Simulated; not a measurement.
# The substitutional impurity Te_Cl in ZnCl2 (I-42d) at charge −1

How does the lattice of ZnCl2 (I-42d) respond to Te_Cl at charge −1, and which states lie at the filling edge? The model is a cell of 72 host atoms with 1 Cl taken out and 1 Te put in.

Method: plane-wave PAW DFT, PBEsol; relaxation and single points of a defect supercell at fixed charge in a uniform background.

This is a report of a sequence of runs, with most program output left out.

## Step 1: Starting point

The cell holds 72 atoms: 24 Zn, 47 Cl and 1 Te. Its edges and angles: a = 12.697 Å, b = 12.697 Å, c = 19.045 Å, α = 127.7°, β = 127.7°, γ = 77.2°. It derives from ZnCl2 (space group I-42d). Nearest the centre at fractional (0.188, 0.448, 0.341): Te11 at 0.00 Å, Zn26 at 2.27 Å, Zn25 at 2.27 Å, Cl27 at 3.65 Å, Cl63 at 3.65 Å, Cl42 at 3.65 Å, Cl30 at 3.65 Å, Cl28 at 3.79 Å. The cell carries charge −1.

The host's dielectric constants go in as inputs: (2.95, 2.95, 3.06) for the electrons alone, (4.67, 4.67, 6.19) with the ions, computed on the host (DFPT, PBEsol).

The cell's shortest repeat is 12.7 Å.

## Step 2: Relaxation, PBEsol

Each atom starts 0.05 Å or so off its site in a random direction. Forces are taken at one point at (¼, ¼, ¼). The cell holds 1 electron more than the neutral one, with a uniform background that keeps it neutral on the whole.

qm1.relax/input.yaml reads:

```yaml
crystal:
  lattice:
    - [-5.59994507, 5.59994507, 9.92403999]
    - [5.59994507, -5.59994507, 9.92403999]
    - [8.3999176, 8.3999176, -14.88605998]
  atoms:
    - { symbol: Zn, position: [0.375, 0.125, 0.16666667] }
    - { symbol: Zn, position: [0.0, 0.0, 0.0] }
    - { symbol: Cl, position: [0.05164245, 0.0625, 0.1594283] }
    - { symbol: Cl, position: [0.4375, 0.17664245, 0.32609497] }
    - { symbol: Cl, position: [0.1875, 0.44835755, 0.00723837] }
    - { symbol: Cl, position: [0.32335755, 0.3125, 0.17390503] }
    - { symbol: Zn, position: [0.375, 0.125, 0.5] }
    - { symbol: Zn, position: [0.0, 0.0, 0.33333333] }
    - { symbol: Cl, position: [0.05164245, 0.0625, 0.49276163] }
    - { symbol: Cl, position: [0.4375, 0.17664245, 0.6594283] }
    - { symbol: Te, position: [0.1875, 0.44835755, 0.3405717] }
    - { symbol: Cl, position: [0.32335755, 0.3125, 0.50723837] }
    - { symbol: Zn, position: [0.375, 0.125, 0.83333333] }
    - { symbol: Zn, position: [0.0, 0.0, 0.66666667] }
    - { symbol: Cl, position: [0.05164245, 0.0625, 0.82609497] }
    - { symbol: Cl, position: [0.4375, 0.17664245, 0.99276163] }
    - { symbol: Cl, position: [0.1875, 0.44835755, 0.67390503] }
    - { symbol: Cl, position: [0.32335755, 0.3125, 0.8405717] }
    - { symbol: Zn, position: [0.375, 0.625, 0.16666667] }
    - { symbol: Zn, position: [0.0, 0.5, 0.0] }
    - { symbol: Cl, position: [0.05164245, 0.5625, 0.1594283] }
    - { symbol: Cl, position: [0.4375, 0.67664245, 0.32609497] }
    - { symbol: Cl, position: [0.1875, 0.94835755, 0.00723837] }
    - { symbol: Cl, position: [0.32335755, 0.8125, 0.17390503] }
    - { symbol: Zn, position: [0.375, 0.625, 0.5] }
    - { symbol: Zn, position: [0.0, 0.5, 0.33333333] }
    - { symbol: Cl, position: [0.05164245, 0.5625, 0.49276163] }
    - { symbol: Cl, position: [0.4375, 0.67664245, 0.6594283] }
    - { symbol: Cl, position: [0.1875, 0.94835755, 0.3405717] }
    - { symbol: Cl, position: [0.32335755, 0.8125, 0.50723837] }
    - { symbol: Zn, position: [0.375, 0.625, 0.83333333] }
    - { symbol: Zn, position: [0.0, 0.5, 0.66666667] }
    - { symbol: Cl, position: [0.05164245, 0.5625, 0.82609497] }
    - { symbol: Cl, position: [0.4375, 0.67664245, 0.99276163] }
    - { symbol: Cl, position: [0.1875, 0.94835755, 0.67390503] }
    - { symbol: Cl, position: [0.32335755, 0.8125, 0.8405717] }
    - { symbol: Zn, position: [0.875, 0.125, 0.16666667] }
    - { symbol: Zn, position: [0.5, 0.0, 0.0] }
    - { symbol: Cl, position: [0.55164245, 0.0625, 0.1594283] }
    - { symbol: Cl, position: [0.9375, 0.17664245, 0.32609497] }
    - { symbol: Cl, position: [0.6875, 0.44835755, 0.00723837] }
    - { symbol: Cl, position: [0.82335755, 0.3125, 0.17390503] }
    - { symbol: Zn, position: [0.875, 0.125, 0.5] }
    - { symbol: Zn, position: [0.5, 0.0, 0.33333333] }
    - { symbol: Cl, position: [0.55164245, 0.0625, 0.49276163] }
    - { symbol: Cl, position: [0.9375, 0.17664245, 0.6594283] }
    - { symbol: Cl, position: [0.6875, 0.44835755, 0.3405717] }
    - { symbol: Cl, position: [0.82335755, 0.3125, 0.50723837] }
    - { symbol: Zn, position: [0.875, 0.125, 0.83333333] }
    - { symbol: Zn, position: [0.5, 0.0, 0.66666667] }
    - { symbol: Cl, position: [0.55164245, 0.0625, 0.82609497] }
    - { symbol: Cl, position: [0.9375, 0.17664245, 0.99276163] }
    - { symbol: Cl, position: [0.6875, 0.44835755, 0.67390503] }
    - { symbol: Cl, position: [0.82335755, 0.3125, 0.8405717] }
    - { symbol: Zn, position: [0.875, 0.625, 0.16666667] }
    - { symbol: Zn, position: [0.5, 0.5, 0.0] }
    - { symbol: Cl, position: [0.55164245, 0.5625, 0.1594283] }
    - { symbol: Cl, position: [0.9375, 0.67664245, 0.32609497] }
    - { symbol: Cl, position: [0.6875, 0.94835755, 0.00723837] }
    - { symbol: Cl, position: [0.82335755, 0.8125, 0.17390503] }
    - { symbol: Zn, position: [0.875, 0.625, 0.5] }
    - { symbol: Zn, position: [0.5, 0.5, 0.33333333] }
    - { symbol: Cl, position: [0.55164245, 0.5625, 0.49276163] }
    - { symbol: Cl, position: [0.9375, 0.67664245, 0.6594283] }
    - { symbol: Cl, position: [0.6875, 0.94835755, 0.3405717] }
    - { symbol: Cl, position: [0.82335755, 0.8125, 0.50723837] }
    - { symbol: Zn, position: [0.875, 0.625, 0.83333333] }
    - { symbol: Zn, position: [0.5, 0.5, 0.66666667] }
    - { symbol: Cl, position: [0.55164245, 0.5625, 0.82609497] }
    - { symbol: Cl, position: [0.9375, 0.67664245, 0.99276163] }
    - { symbol: Cl, position: [0.6875, 0.94835755, 0.67390503] }
    - { symbol: Cl, position: [0.82335755, 0.8125, 0.8405717] }
  host:
    repeats: [2, 2, 3]
    atoms:
      - { symbol: Zn, position: [0.75, 0.25, 0.5] }
      - { symbol: Zn, position: [0.0, 0.0, 0.0] }
      - { symbol: Cl, position: [0.1032849, 0.125, 0.4782849] }
      - { symbol: Cl, position: [0.875, 0.3532849, 0.9782849] }
      - { symbol: Cl, position: [0.375, 0.8967151, 0.0217151] }
      - { symbol: Cl, position: [0.6467151, 0.625, 0.5217151] }
total_charge: -1
basis:
  ecutwfc: 420
  xc_grid: 2
hamiltonian:
  xc: pbesol
kpoints:
  mp_grid: { grid: [1, 1, 1], shift: [0.25, 0.25, 0.25] }
scf:
  occupations: { method: fixed }
  max_iter: 100
output:
  forces: true
  charged_corrections:
    epsilon: [2.95, 2.95, 3.06]
    static_epsilon: [4.67, 4.67, 6.19]
    defect_position: [0.1875, 0.446186, 0.339124]
relax:
  f_tol: 0.03
  max_steps: 80
  random_displacement: { amplitude: 0.05, seed: 3609 }
checkpoint:
  write: "../qm1.relax.run"
  compress: false
  write_wavefunctions: true
  write_every: 100000
```

On the command line:

```bash
$ dft run input.yaml --threads 4 --pin off --max-ram 6594MiB --backend cpu --events-out ev --progress --plain --runs-dir out
```

Elapsed: 5.2 min, on 4 threads of Arm Neoverse V2, shared host; peak memory 4.1 GiB; 20 min of CPU time.

Relaxation path:

```tsv
step	energy less that of the first step (eV)	largest force component (eV/Å)
1	0.0000	4.1597
2	-1.1077	1.3433
3	-1.6745	0.3791
4	-1.7826	0.1237
5	-1.8238	0.1116
6	-1.8354	0.1208
7	-1.8445	0.0269
8	-1.8445	0.0271
```

The atoms that moved most (Å, from the sites as typed, ahead of the random displacement, the mean shift of all atoms taken out):

```tsv
atom	dx	dy	dz	length
Te11	-0.536	-0.005	0.002	0.536
Cl42	0.116	-0.114	-0.239	0.289
Cl63	0.144	0.108	0.220	0.284
Cl3	-0.125	-0.088	-0.213	0.262
Cl6	-0.103	0.083	0.205	0.245
Cl58	0.001	-0.115	-0.160	0.197
Cl28	0.018	0.102	0.136	0.171
Zn26	-0.152	0.030	0.045	0.161
```

The largest force component ends at 0.0271 eV/Å, within the tolerance of 0.03 eV/Å. The energy fell by 1.84 eV, counted from the randomly displaced start.

Neighbours of Te11 at the end:

```tsv
atom	distance (Å)
Zn26	2.463
Zn25	2.464
Cl6	3.666
Cl3	3.690
Cl52	3.759
Cl4	3.795
Cl21	3.891
Cl12	3.892
Cl63	3.922
Cl42	3.933
```

## Step 3: Single point

This run also reports how far each state near the gap is spread.

qm1.point/input.yaml reads:

```yaml
crystal:
  checkpoint: "../qm1.relax.run"
  host: checkpoint
total_charge: -1
basis:
  ecutwfc: 420
  xc_grid: 2
hamiltonian:
  xc: pbesol
kpoints:
  mp_grid: { grid: [1, 1, 1], shift: [0.25, 0.25, 0.25] }
scf:
  occupations: { method: fixed }
  max_iter: 100
output:
  forces: true
  eigenvalues: true
  charged_corrections:
    epsilon: [2.95, 2.95, 3.06]
    static_epsilon: [4.67, 4.67, 6.19]
    defect_position: [0.1875, 0.446186, 0.339124]
  eigenstates: { localisation: true }
  populations: true
  band_densities: [{ bands: [v1, v1] }, { bands: [c1, c1] }]
  write_density: true
  write_potential: true
  volumetric_format: npy
  elf: true
checkpoint:
  read: "../qm1.relax.run"
  write: "../qm1.point.run"
  compress: false
  write_wavefunctions: false
  write_every: 100000
```

The job ended after 48 s (4 threads; peak memory 3.8 GiB; 3.1 min of CPU time).

From eigenstates.tsv, first k-point; energies on the run's zero. The participation number counts the atoms that a state is spread over, of 72; bands count from 0.

```tsv
spin	band	energy (eV)	occupation	participation	largest share on	share
both	311	1.080	2.00	11.3	Cl63	0.25
both	312	1.112	2.00	16.7	Cl27	0.17
both	313	1.145	2.00	15.6	Cl27	0.15
both	314	2.478	2.00	4.4	Te11	0.41
both	315	2.668	2.00	3.4	Te11	0.51
both	316	3.850	2.00	1.9	Te11	0.72
both	317	5.740	0.00	65.0	Zn56	0.02
both	318	6.059	0.00	55.5	Zn44	0.04
both	319	6.232	0.00	53.4	Zn56	0.04
both	320	6.285	0.00	47.8	Zn32	0.06
both	321	6.574	0.00	45.3	Zn13	0.06
```

Under PBEsol at one point at (¼, ¼, ¼), the highest filled state is spread over 2 of 72 atoms, and the lowest empty one, 1.89 eV above it, is spread over 65 of 72 atoms.

Valence electrons by atom (Löwdin), nearest atoms first, with the excess over far atoms of the same element, which can also hold differences between inequivalent host sites (the log counts sites from 0):

```tsv
atom	distance from the centre (Å)	electrons	excess
Te11	0.54	16.910	-
Zn26	2.13	10.775	0.134
Zn25	2.13	10.777	0.136
Cl27	3.63	7.598	0.017
Cl30	3.67	7.597	0.015
Cl12	3.86	7.566	-0.015
Cl21	3.87	7.566	-0.015
Cl58	3.87	7.590	0.009
```

Smooth density of the highest filled band in the ab plane at fractional z = 0.341, through the centre, with atoms of Cl and Zn and Te within 0.45 Å of it.

Ten steps, logarithmic in the rise over the least value, from '0' (0.00 Å⁻³) to '9' (0.24 Å⁻³), each cell a mean:
```
000000000000000000000000000000000000
000000000000000000000000000000000000
000000000000000000000000000000000000
000000000000000000000000000000000000
000000000000000000000000000000000000
000000000000000000000000000000011100
000000000000000000000000000000123200
100000000000000000000000000000011122
100011111100000000000000000000000122
001233444321100000000000000000000000
211345666543210000000000000000000002
652246788765321000000000000000000013
552123567765321000000000000000000013
123467665443210000000000000000000001
124579998753000000000000000000000000
123468999975310000000000000000000000
012345778764310000000000000000000000
000123445443100000000000000000000000
000001112211001210000000000000000000
000000000000001201100000000000000000
000000000000000001110000000000000000
000000000000000000000000000000000000
000000000000000000000000000000000000
000000000000000000000000000000000000
```
Columns run along a (12.7 Å), rows up along b (12.7 Å). Atoms in or near the plane, at fractional coordinates: Cl at (0.45, 0.18), Zn at (0.00, 0.00), Te at (0.19, 0.40), Cl at (0.43, 0.68), Zn at (0.01, 0.49), Cl at (0.19, 0.95), Cl at (0.94, 0.17), Zn at (0.50, 0.00), Cl at (0.69, 0.45), Cl at (0.92, 0.67), Zn at (0.51, 0.51), Cl at (0.69, 0.95).

Smooth density of the lowest empty band in the ab plane at fractional z = 0.341, through the centre, with atoms of Cl and Zn and Te within 0.45 Å of it.

Values in units of 1e-3 Å⁻³, 13 rows by 16 columns, each cell a mean:
```
2.7 1.6 3.8 2.4 0.6 0.7 1.2 3.6 4.0 2.1 6.5 3.2 0.6 0.9 0.8 2.3
1.8 1.2 0.4 0.2 0.5 0.6 0.5 1.1 2.4 1.6 0.5 0.3 0.7 0.7 0.4 0.7
0.6 0.6 0.4 0.3 0.4 0.5 0.6 0.6 0.9 0.9 0.6 0.4 0.5 0.4 0.3 0.3
0.2 0.4 0.3 0.3 0.3 0.3 0.7 1.7 0.7 0.4 0.5 0.4 0.3 0.3 0.6 0.7
0.2 0.2 0.2 0.2 0.2 0.3 1.3 2.6 0.9 0.3 0.4 0.4 0.3 0.3 1.6 1.2
0.6 0.3 0.1 0.2 0.2 0.4 1.3 1.7 1.4 0.8 0.2 0.2 0.4 0.4 0.6 0.9
0.3 0.3 1.2 1.7 0.6 0.3 1.2 1.7 0.2 0.8 3.1 1.7 0.2 0.4 0.6 1.1
0.5 0.4 2.5 1.7 0.7 0.2 0.5 1.2 1.8 0.8 0.9 0.4 0.3 0.3 0.2 0.4
0.4 0.2 0.8 1.5 0.5 0.4 0.7 0.9 1.0 0.7 0.3 0.3 0.4 0.4 0.4 0.4
0.3 0.3 0.2 0.2 0.2 0.4 0.8 1.0 0.6 0.6 0.5 0.4 0.3 0.4 0.6 0.6
1.1 0.2 0.3 0.2 0.2 0.2 1.0 4.4 2.9 0.2 0.5 0.4 0.3 0.2 1.5 2.9
0.8 0.5 0.2 0.3 0.5 0.7 1.0 2.4 1.4 0.6 0.4 0.5 0.7 0.6 0.7 1.7
0.9 1.5 1.5 1.0 0.6 1.1 2.9 3.8 1.2 2.1 2.6 1.5 0.8 1.1 1.8 2.2
```
Columns run along a (12.7 Å), rows up along b (12.7 Å). Atoms in or near the plane, at fractional coordinates: Cl at (0.45, 0.18), Zn at (0.00, 0.00), Te at (0.19, 0.40), Cl at (0.43, 0.68), Zn at (0.01, 0.49), Cl at (0.19, 0.95), Cl at (0.94, 0.17), Zn at (0.50, 0.00), Cl at (0.69, 0.45), Cl at (0.92, 0.67), Zn at (0.51, 0.51), Cl at (0.69, 0.95).

ELF in the ab plane at fractional z = 0.341, through the centre, with atoms of Cl and Zn and Te within 0.45 Å of it. It is the smooth field of the valence electrons, not physical close to the nuclei.

Ten even steps from '0' (0.00) to '9' (0.89), each cell a mean:
```
001388679951000111001388679851000111
111389668972000011111389668972000011
001269999972000000001269999962000000
000024788630000000000025788630000000
000000111100034432100000111100123321
410000000001589998630000000002588887
851000000002799989973000000004899999
973000000001699768985100000003799779
862000000000268999974000000001489999
321111111000013444421001100000024665
112244555431001110011146764200001111
001356667763100110001389999620000110
001365334565200111001388669951000111
112465201356300011111389779972000011
112576532466410000000158999962000000
001368877776300000000014677630000000
000024678862002332100000011000023322
630000012210158888631000000001478888
973000000000599989984000000002799989
985100000001599857996100000001699858
984100000000268989985100000000268989
431000000000013455432000000000013555
111135654100001111011135653100001111
001279998620001110001279998620001110
```
Columns run along a (12.7 Å), rows up along b (12.7 Å). Atoms in or near the plane, at fractional coordinates: Cl at (0.45, 0.18), Zn at (0.00, 0.00), Te at (0.19, 0.40), Cl at (0.43, 0.68), Zn at (0.01, 0.49), Cl at (0.19, 0.95), Cl at (0.94, 0.17), Zn at (0.50, 0.00), Cl at (0.69, 0.45), Cl at (0.92, 0.67), Zn at (0.51, 0.51), Cl at (0.69, 0.95).

## Step 4: A twin run

The same structure is run with another model, to see what that does to the forces and levels; the change is named below.

qm1.try1/input.yaml reads:

```yaml
crystal:
  lattice:
    - [-5.59994507, 5.59994507, 9.92403999]
    - [5.59994507, -5.59994507, 9.92403999]
    - [8.3999176, 8.3999176, -14.88605998]
  atoms:
    - { symbol: Zn, position: [0.37858885, 0.12994603, 0.17044406] }
    - { symbol: Zn, position: [-0.00276216, 0.00092595, -0.00015285] }
[... 3 atom lines left out ...]
    - { symbol: Cl, position: [0.34174504, 0.31333502, 0.17245378] }
[... 4 atom lines left out ...]
    - { symbol: Te, position: [0.18779387, 0.40030835, 0.30810992] }
    - { symbol: Cl, position: [0.3249024, 0.31326449, 0.50963986] }
[... 8 atom lines left out ...]
    - { symbol: Cl, position: [0.05077555, 0.5658826, 0.15907775] }
[... 3 atom lines left out ...]
    - { symbol: Zn, position: [0.36889333, 0.6095581, 0.48948146] }
    - { symbol: Zn, position: [0.00553925, 0.48842605, 0.32582701] }
    - { symbol: Cl, position: [0.05264854, 0.56940381, 0.49322326] }
    - { symbol: Cl, position: [0.45406238, 0.68480176, 0.66631354] }
[... 1 atom line left out ...]
    - { symbol: Cl, position: [0.32644463, 0.8150871, 0.51308786] }
[... 11 atom lines left out ...]
    - { symbol: Cl, position: [0.8017073, 0.31047724, 0.17372753] }
[... 15 atom lines left out ...]
    - { symbol: Cl, position: [0.91972283, 0.66833779, 0.31898867] }
[... 4 atom lines left out ...]
    - { symbol: Cl, position: [0.57297079, 0.58616145, 0.50749841] }
[... 8 atom lines left out ...]
    - { symbol: Cl, position: [0.82497869, 0.81042405, 0.83484596] }
  host:
    repeats: [2, 2, 3]
    atoms:
      - { symbol: Zn, position: [0.75, 0.25, 0.5] }
      - { symbol: Zn, position: [0.0, 0.0, 0.0] }
      - { symbol: Cl, position: [0.1032849, 0.125, 0.4782849] }
      - { symbol: Cl, position: [0.875, 0.3532849, 0.9782849] }
      - { symbol: Cl, position: [0.375, 0.8967151, 0.0217151] }
      - { symbol: Cl, position: [0.6467151, 0.625, 0.5217151] }
total_charge: -1
basis:
  ecutwfc: 420
  xc_grid: 2
hamiltonian:
  xc: revpbe
kpoints:
  mp_grid: { grid: [1, 1, 1], shift: [0.25, 0.25, 0.25] }
scf:
  occupations: { method: fixed }
  max_iter: 100
output:
  forces: true
  eigenvalues: true
  charged_corrections:
    epsilon: [2.95, 2.95, 3.06]
    static_epsilon: [4.67, 4.67, 6.19]
    defect_position: [0.1875, 0.446186, 0.339124]
```

The job ended after 60 s (4 threads; peak memory 3.8 GiB).

The change under test: hamiltonian.xc = "revpbe" (was "pbesol"). Keys that steer the run, such as step limits, occupations and the start, can differ too, as the input shows.

With another functional, other potentials or another cell content the total energies don't compare. The largest force component is 0.356 eV/Å, against 0.027 at the end of the first run.

From the caveats of place-levels on the PBEsol run of this state at one point at (¼, ¼, ¼), each cut to its opening words:

- charge −1: how wide its charge is, is not read beside other atoms or cores, and a band state would take no correction
- charge −1: its displacements don't fall off away from the defect: farther atoms stand 0.05 Å off the host's places

## Step 5: Results

* charge: −1
* total moment: none, the run has no spin polarisation
* energy gained in the first finished relaxation of this state as set up: 1.84 eV, from the randomly displaced start
* largest displacement from the ideal sites: 0.54 Å
* neighbours of Te11: Zn 2.46, Zn 2.46, Cl 3.67, Cl 3.69, Cl 3.76, Cl 3.80 Å
* correction by place-levels, image charge and alignment (PBEsol): 0.18 eV
* move of Te11 off its site: 0.54 Å
* highest filled state at the first k-point: spread over 2 of 72 atoms
* lowest empty state at the first k-point: 1.89 eV above it, spread over 65 of 72 atoms

In words: At charge −1 the cell relaxes by 1.84 eV from its start (a figure that depends in part on that start) in its first finished relaxation; after the last one (PBEsol) atoms stand up to 0.54 Å from the ideal sites; at the first k-point the highest filled state is spread over 2 of 72 atoms and the lowest empty one lies 1.89 eV above it. place-levels (PBEsol) holds charge −1 at 0 μB, and puts (0/−1) at 2.52 eV above the valence top, with a gap of 4.07 eV. The energy fell by 1.845 eV from the randomly displaced start; against the sites as typed, Te11 ends farthest off, by 0.54 Å, once the mean shift is taken out. Keep in mind: one k-point off the zone centre stands for the whole zone; PBEsol makes the gap too small and tends to spread out bound carriers; spin–orbit coupling, which can matter with heavy atoms, is left out.

[Logs are printed without paths, hosts, clocks, repeated set-up lines and the standing remarks that a program may print on its own settings, such as how far it seeks lower states.]

[Hosts, paths, dates, database ids (printed as entryN), source tags and the programs' standing remarks are cut or masked in the printed files.]

[A defect's name tells the site on which it was built; relaxed atoms can leave that site.]

[For some hosts the program warned that the k-mesh of the response run may be too coarse for force constants and the static dielectric constant; such warnings are not shown here.]
